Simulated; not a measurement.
# Sc_Al (0) in a 54-atom cell of AlN (F-43m), part 2 of 2

Aim: the structure, spin and electronic states of Sc_Al in AlN (F-43m) with charge 0. The model is a cell of 54 host atoms with 1 Al taken out and 1 Sc put in.

Plane-wave PAW DFT, r2SCAN; relaxation and single points of a defect supercell.

So far: The starting structure; Geometry, r2SCAN.

### 3. Levels and charges at this geometry

Level of this step: plane-wave PAW DFT, r2SCAN; single point of a neutral defect supercell on the structure relaxed with r2SCAN; PAW set soft_1.

Defect states can disperse in a cell of this size, so the energy is taken again at a 2×2×2 shifted mesh, on the relaxed structure. This run also reports how far each state near the gap is spread.

The sampling is now a 2×2×2 shifted mesh.

Input file q0.point/input.yaml:

```yaml
crystal:
  checkpoint: "../q0.relax.run"
  host: checkpoint
basis:
  ecutwfc: 500
  xc_grid: 2
hamiltonian:
  xc: r2scan
  pseudopotentials: { kind: paw, paw: { folder: soft_1 } }
kpoints:
  mp_grid: { grid: [2, 2, 2], shift: [0.5, 0.5, 0.5] }
scf:
  occupations: { method: fermi_dirac, width: 0.01 }
  max_iter: 80
output:
  forces: true
  eigenvalues: true
  charged_corrections:
    epsilon: 4.64
    static_epsilon: 8.51
    defect_position: [0.333333, 0.666667, 0.666667]
  eigenstates: { localisation: true }
  populations: true
  band_densities: [{ bands: [v1, v1] }, { bands: [c1, c1] }]
  write_density: true
  write_potential: true
  volumetric_format: npy
checkpoint:
  read: "../q0.relax.run"
  write: "../q0.point.run"
  compress: false
  write_wavefunctions: false
  write_every: 100000
```

On the command line:

```
> dft run input.yaml --threads 4 --pin off --max-ram 7536MiB --backend cpu --events-out ev --progress --plain --runs-dir out
```

Numbers of over 12 decimals in the logs are rounded to 6 here.

Output:

```text
[...]
crystal.checkpoint: the structure is that of <dir>, a `relax` run, at its step 6: its result, under r2scan at a charge of 0 e; 54 atoms read, 0 with a starting moment; crystal.structure_sha256 for this input is
[...]
Crystal: 54 atoms, lattice volume = 563.102 Å³
Basis set: ecut = 500 eV, 14331 PW (Γ), exchange–correlation on 144×144×144 points (8 copies of the dense FFT grid, shifted against one another)
Bands: 166, of which v1, the nominal top of the filled ones, is band 112 counted from 1 (111 counted from 0)
Symmetry: 1 space group operations
[...]
k-points: 4 of 8 (time reversal used)
[...]
SCF iter   7: F=-26667.569671 eV  HF=-26667.569671 eV  |F-HF|=2.76e-10  |Δ(HF+E_count)|=   7.93e-8  Δρ=2.35e-6  dr2=1.84e-8  dr2_τ=2.13e-9  ethr=4.46e-11  ⟨swp⟩=12.5  Hψ=4003  notcnv=0
SCF 1 converged in 7 iterations: F = -26667.569671 eV  dr2 = 1.84e-8
[...]
SCF converged after 7 iterations
Free energy (F): -26667.569671 eV
[...]
Internal energy: -26667.569671 eV  (E = F + TS)
E sigma→0 (E₀):  -26667.569671 eV
Fermi energy:    8.993349 eV
[...]
--- Forces (eV/Å), atoms counted from 1 ---
  atom   1  Al     0.04095110     0.04263367     0.04254003
  atom   2  N     -0.04340922    -0.04098121    -0.04183083
  [... 2 atoms left out ...]
  atom   5  Al     0.04038368     0.02497366     0.01272544
  [... 7 atoms left out ...]
  atom  13  Al     0.03708558     0.01046356     0.02532098
  [... 4 atoms left out ...]
  atom  18  N     -0.08199101    -0.03911435    -0.04078837
  [... 4 atoms left out ...]
  atom  23  Al     0.05303017     0.00896626     0.05255241
  [... 6 atoms left out ...]
  atom  30  N     -0.04646557    -0.07814353    -0.04608866
  atom  31  Al     0.05529705     0.05332978     0.01267813
  [... 2 atoms left out ...]
  atom  34  N     -0.04779683    -0.04882581    -0.07997182
  atom  35  Sc     0.13805195     0.13165070     0.12932277
  atom  36  N     -0.09646673    -0.09803293    -0.09802864
  [... 16 atoms left out ...]
  atom  53  Al     0.01065378     0.05485354     0.05541214
  [... 1 atom left out ...]
  max |Σ_I F_I| component: 9.31e-4 eV/Å
--- Band table (eV) ---
[...]
[... further k-points left out ...]
--- Löwdin populations: 54 sites ---
  site symbol       q [e]
     0     Al      1.8903
     1      N      6.0455
  [... 2 atoms left out ...]
     4     Al      1.9013
  [... 7 atoms left out ...]
    12     Al      1.9013
  [... 4 atoms left out ...]
    17      N      5.9883
  [... 4 atoms left out ...]
    22     Al      1.9007
  [... 6 atoms left out ...]
    29      N      5.9881
    30     Al      1.9007
  [... 2 atoms left out ...]
    33      N      5.9881
    34     Sc      9.9553
    35      N      5.9925
  [... 16 atoms left out ...]
    52     Al      1.9007
  [... 1 atom left out ...]
  spilling = 0.007670 (of n_electrons = 224.000000)
--- Band densities, each state counted as filled ---
  window                                       electrons  max residual (eV)  cut levels
  bands: [v1, v1]                               2.000000             2.1e-9           1
  bands: [c1, c1]                               2.000000             1.7e-4           0
```

Run time: 43 s. Hardware: 4 threads of Arm Neoverse V1, shared host; peak memory 2.6 GiB; 2.9 min of CPU time.

Reading the cycles: dr2 is the Hartree energy of the density residual (eV), the measure of convergence; HF is the Harris–Foulkes estimate of the energy, which meets the free energy F at convergence.

Under r2SCAN at a 2×2×2 shifted mesh the largest force component on this structure is 0.14 eV/Å, so it isn't at rest in these settings.

States next to the filling edge at the first k-point, on the run's own zero (eigenstates.tsv). The participation number counts the atoms that a state is spread over, of 54; bands count from 0.

```tsv
spin	band	energy (eV)	occupation	participation	largest share on	share
both	106	6.553	2.00	28.0	N12	0.08
both	107	6.645	2.00	6.9	N36	0.34
both	108	6.736	2.00	22.2	N30	0.12
both	109	6.737	2.00	22.3	N18	0.14
both	110	6.834	2.00	24.5	N30	0.10
both	111	6.835	2.00	24.1	N18	0.12
both	112	11.803	0.00	27.2	Sc35	0.14
both	113	11.857	0.00	26.8	Sc35	0.15
both	114	11.857	0.00	26.8	Sc35	0.15
both	115	12.228	0.00	53.3	N10	0.02
both	116	12.480	0.00	28.9	Sc35	0.14
```

Under r2SCAN at the first k-point of a 2×2×2 shifted mesh, the highest filled state is spread over 24 of 54 atoms, and the lowest empty one, 4.97 eV above it, is spread over 27 of 54 atoms.

Löwdin populations of the atoms near the centre, and their excess over far atoms of the same element, which can also hold differences between inequivalent host sites (the log counts sites from 0):

```tsv
atom	distance from the centre (Å)	electrons	excess
Sc35	0.02	9.955	-
N36	2.03	5.992	-0.058
N18	2.03	5.988	-0.063
N30	2.03	5.988	-0.063
N34	2.03	5.988	-0.063
Al31	3.11	1.901	0.013
Al23	3.11	1.901	0.013
Al53	3.11	1.901	0.013
```

Smooth density of the highest filled band in the ac plane at fractional y = 0.667, through the centre, with atoms of Al and Sc within 0.45 Å of it.

Ten steps, logarithmic in the rise over the least value, from '_' (0.000 Å⁻³) to '@' (0.064 Å⁻³), each cell a mean:
```
______________________::::--::..______..::------..__
--::....________............______::::::......__..--
++==----::..____..::--::..______::--====--::____--==
**++++**++--::....::--==--..____::==++**++==::..--++
**++##%%%%**====--::--====--....::==++**##**==::::==
====**@@@@%%**%%%%++..--====::....--====**##**==..--
::..==##%%%%##%%@@##--::::----..__..::::--++**++::..
____::++########@@@@%%++::::::..__________--====--__
______::==++++==##@@@@##==......__________..::::::__
..::..__..::::::++##%%##==..______......______....__
::----::____..--**##%%##++::..____..::::::..______..
::==++==::..__--++##@@%%##==::____..--====::..____..
..--++**==::....==**%%@@%%**--..__..::==++==::..____
__..==++++==::__..--++####**==::____..--====--::____
____..--====--..____::==++++==--______..::----::..__
______..::--::..____::==****++==..______....::::..__
________......______..--==++++--..__....____________
......________..::----..::--::....--====::..________
::::::..______..--++++==::..____::++****==::..______
::--==--::..__..::==****++--..__::++####**==::..____
..--==++==::____..::++##**++--..::==**####**==--..__
__..--++==--..______::++****==::..::--++**##**++--__
__....------::______::==****==--..____::++####**==__
______..::::..______::--======--______..--++**++--__
```
Columns run along a (9.3 Å), rows up along c (9.3 Å). Atoms in or near the plane, at fractional coordinates: Al at (0.00, 0.00), Al at (0.00, 0.33), Al at (0.00, 0.67), Al at (0.33, 0.00), Al at (0.33, 0.33), Sc at (0.33, 0.67), Al at (0.67, 0.00), Al at (0.67, 0.33), Al at (0.67, 0.67).

Smooth density of the lowest empty band in the ac plane at fractional y = 0.667, through the centre, with atoms of Al and Sc within 0.45 Å of it.

Ten steps, logarithmic in the rise over the least value, from '0' (0.00 Å⁻³) to '9' (0.11 Å⁻³), each cell a mean:
```
01344544201233332001233321
11345555421233333201333333
21245555431233333211233333
32134555432233333221123333
33113455432123333221212333
32111366653111222211211223
11233368896322211001111111
01345568998544431001222210
02456667897555553102333332
11456677777655555311333333
21245666655555555421233333
21124566642234555421233333
22212456542123454421122333
11121245432111244321111222
00122112221222112110121110
00122221001333320001222210
00223332101333332002333331
10233333211333333201334433
21123333321233333211233433
22123333321123333211123333
22122333321112233221112333
21111123211221122211111222
00111111001111110001111101
01233331001222210001222210
```
Columns run along a (9.3 Å), rows up along c (9.3 Å). Atoms in or near the plane, at fractional coordinates: Al at (0.00, 0.00), Al at (0.00, 0.33), Al at (0.00, 0.67), Al at (0.33, 0.00), Al at (0.33, 0.33), Sc at (0.33, 0.67), Al at (0.67, 0.00), Al at (0.67, 0.33), Al at (0.67, 0.67).

Electrostatic potential energy in the ac plane at fractional y = 0.667, through the centre, with atoms of Al and Sc within 0.45 Å of it. With pseudopotentials it is smooth inside the atoms' cores, unlike the true potential.

Values in eV, 13 rows by 16 columns, each cell a mean:
```
  4  -5   6   8  -1   3  -2   1   9   3   1   3  -3   8   6  -1
  3   2   8   9   8   5   2   6  10   9   6   2   4   9  10   8
  6   0   6   5   0   4   5   1   7   3   4   5  -3   6   4   3
  0   2   7   0 -10  -9  -3   5   5  -4   4  -1   2   5  -3   2
 11  -4   7   5  -8 -10 -10   1   8   0   6   7  -2   8   2   2
 -2  -2   7   9   5  -3  -6   2   8   8   2  -2   0   8   9   4
  8   1   6   8   7   8   6   6   9   7   8   6   1   8   7   7
 -1   0   0   3  -4  -2   2   0   5  -4  -3   0  -1   3  -2  -3
 12  -3   7   5   0  14   0   4   8  -2  11   6   0   8   0   5
 -1  -5   5   9   2  -1  -4   1   9   6  -1  -1  -3   8   8   0
  7   3   8   9   8   7   4   6   9   9   8   5   4   9   9   8
  2  -2   0   4  -3   0   1  -3   5  -1  -1   3  -4   4   0  -3
  6   0   7   3   0  10  -1   5   6  -3  10   1   2   7  -2   7
```
Columns run along a (9.3 Å; values clipped at the 3rd and 97th percentile), rows up along c (9.3 Å). Atoms in or near the plane, at fractional coordinates: Al at (0.00, 0.00), Al at (0.00, 0.33), Al at (0.00, 0.67), Al at (0.33, 0.00), Al at (0.33, 0.33), Sc at (0.33, 0.67), Al at (0.67, 0.00), Al at (0.67, 0.33), Al at (0.67, 0.67).

From the caveats of place-levels on the r2SCAN run of this state at a 2×2×2 shifted mesh, each cut to its opening words:

- charge 0: its alignment with the host at atomic sites is doubtful: the mean over the far sites moves by +0.1131 eV from their farther parts to their nearer, more than [...]

### 4. Summary of results

```yaml
charge: 0
total_moment: none, the run has no spin polarisation
energy_gained_in_the_first_finished_relaxation_of_this_state_as_set_up: 3.19 eV, from the randomly displaced start
largest_displacement_from_the_ideal_sites: 0.14 Å
neighbours_of_sc35: N 2.03, N 2.03, N 2.03, N 2.04, Al 3.11, Al 3.11, Al 3.11, Al 3.12, Al 3.12, Al 3.12, Al 3.12, Al 3.12, Al 3.12, Al 3.12 Å
move_of_sc35_off_its_site: 0.02 Å
highest_filled_state_at_the_first_k_point: spread over 24 of 54 atoms
lowest_empty_state_at_the_first_k_point: 4.97 eV above it, spread over 27 of 54 atoms
```

**Reading.** At charge 0 the cell relaxes by 3.19 eV from its start (a figure that depends in part on that start) in its first finished relaxation; after the last one (r2SCAN) atoms stand up to 0.14 Å from the ideal sites; at the first k-point the highest filled state is spread over 24 of 54 atoms and the lowest empty one lies 4.97 eV above it. place-levels (r2SCAN) holds charge 0 at 0 μB, and puts (0/−1) at 4.56 eV above the valence top, with a gap of 3.92 eV. The energy fell by 3.190 eV from the randomly displaced start; against the sites as typed, N18 ends farthest off, by 0.14 Å, once the mean shift is taken out. Limits: r2SCAN makes the gap too small and tends to spread out bound carriers; force components of up to 0.14 eV/Å remain in a run at the final settings.

[Logs are printed without paths, hosts, clocks, repeated set-up lines and the standing remarks that a program may print on its own settings, such as how far it seeks lower states.]

[Hosts, paths, dates, database ids (printed as entryN), source tags and the programs' standing remarks are cut or masked in the printed files.]

[A defect's name tells the site on which it was built; relaxed atoms can leave that site.]

[For some hosts the program warned that the k-mesh of the response run may be too coarse for force constants and the static dielectric constant; such warnings are not shown here.]
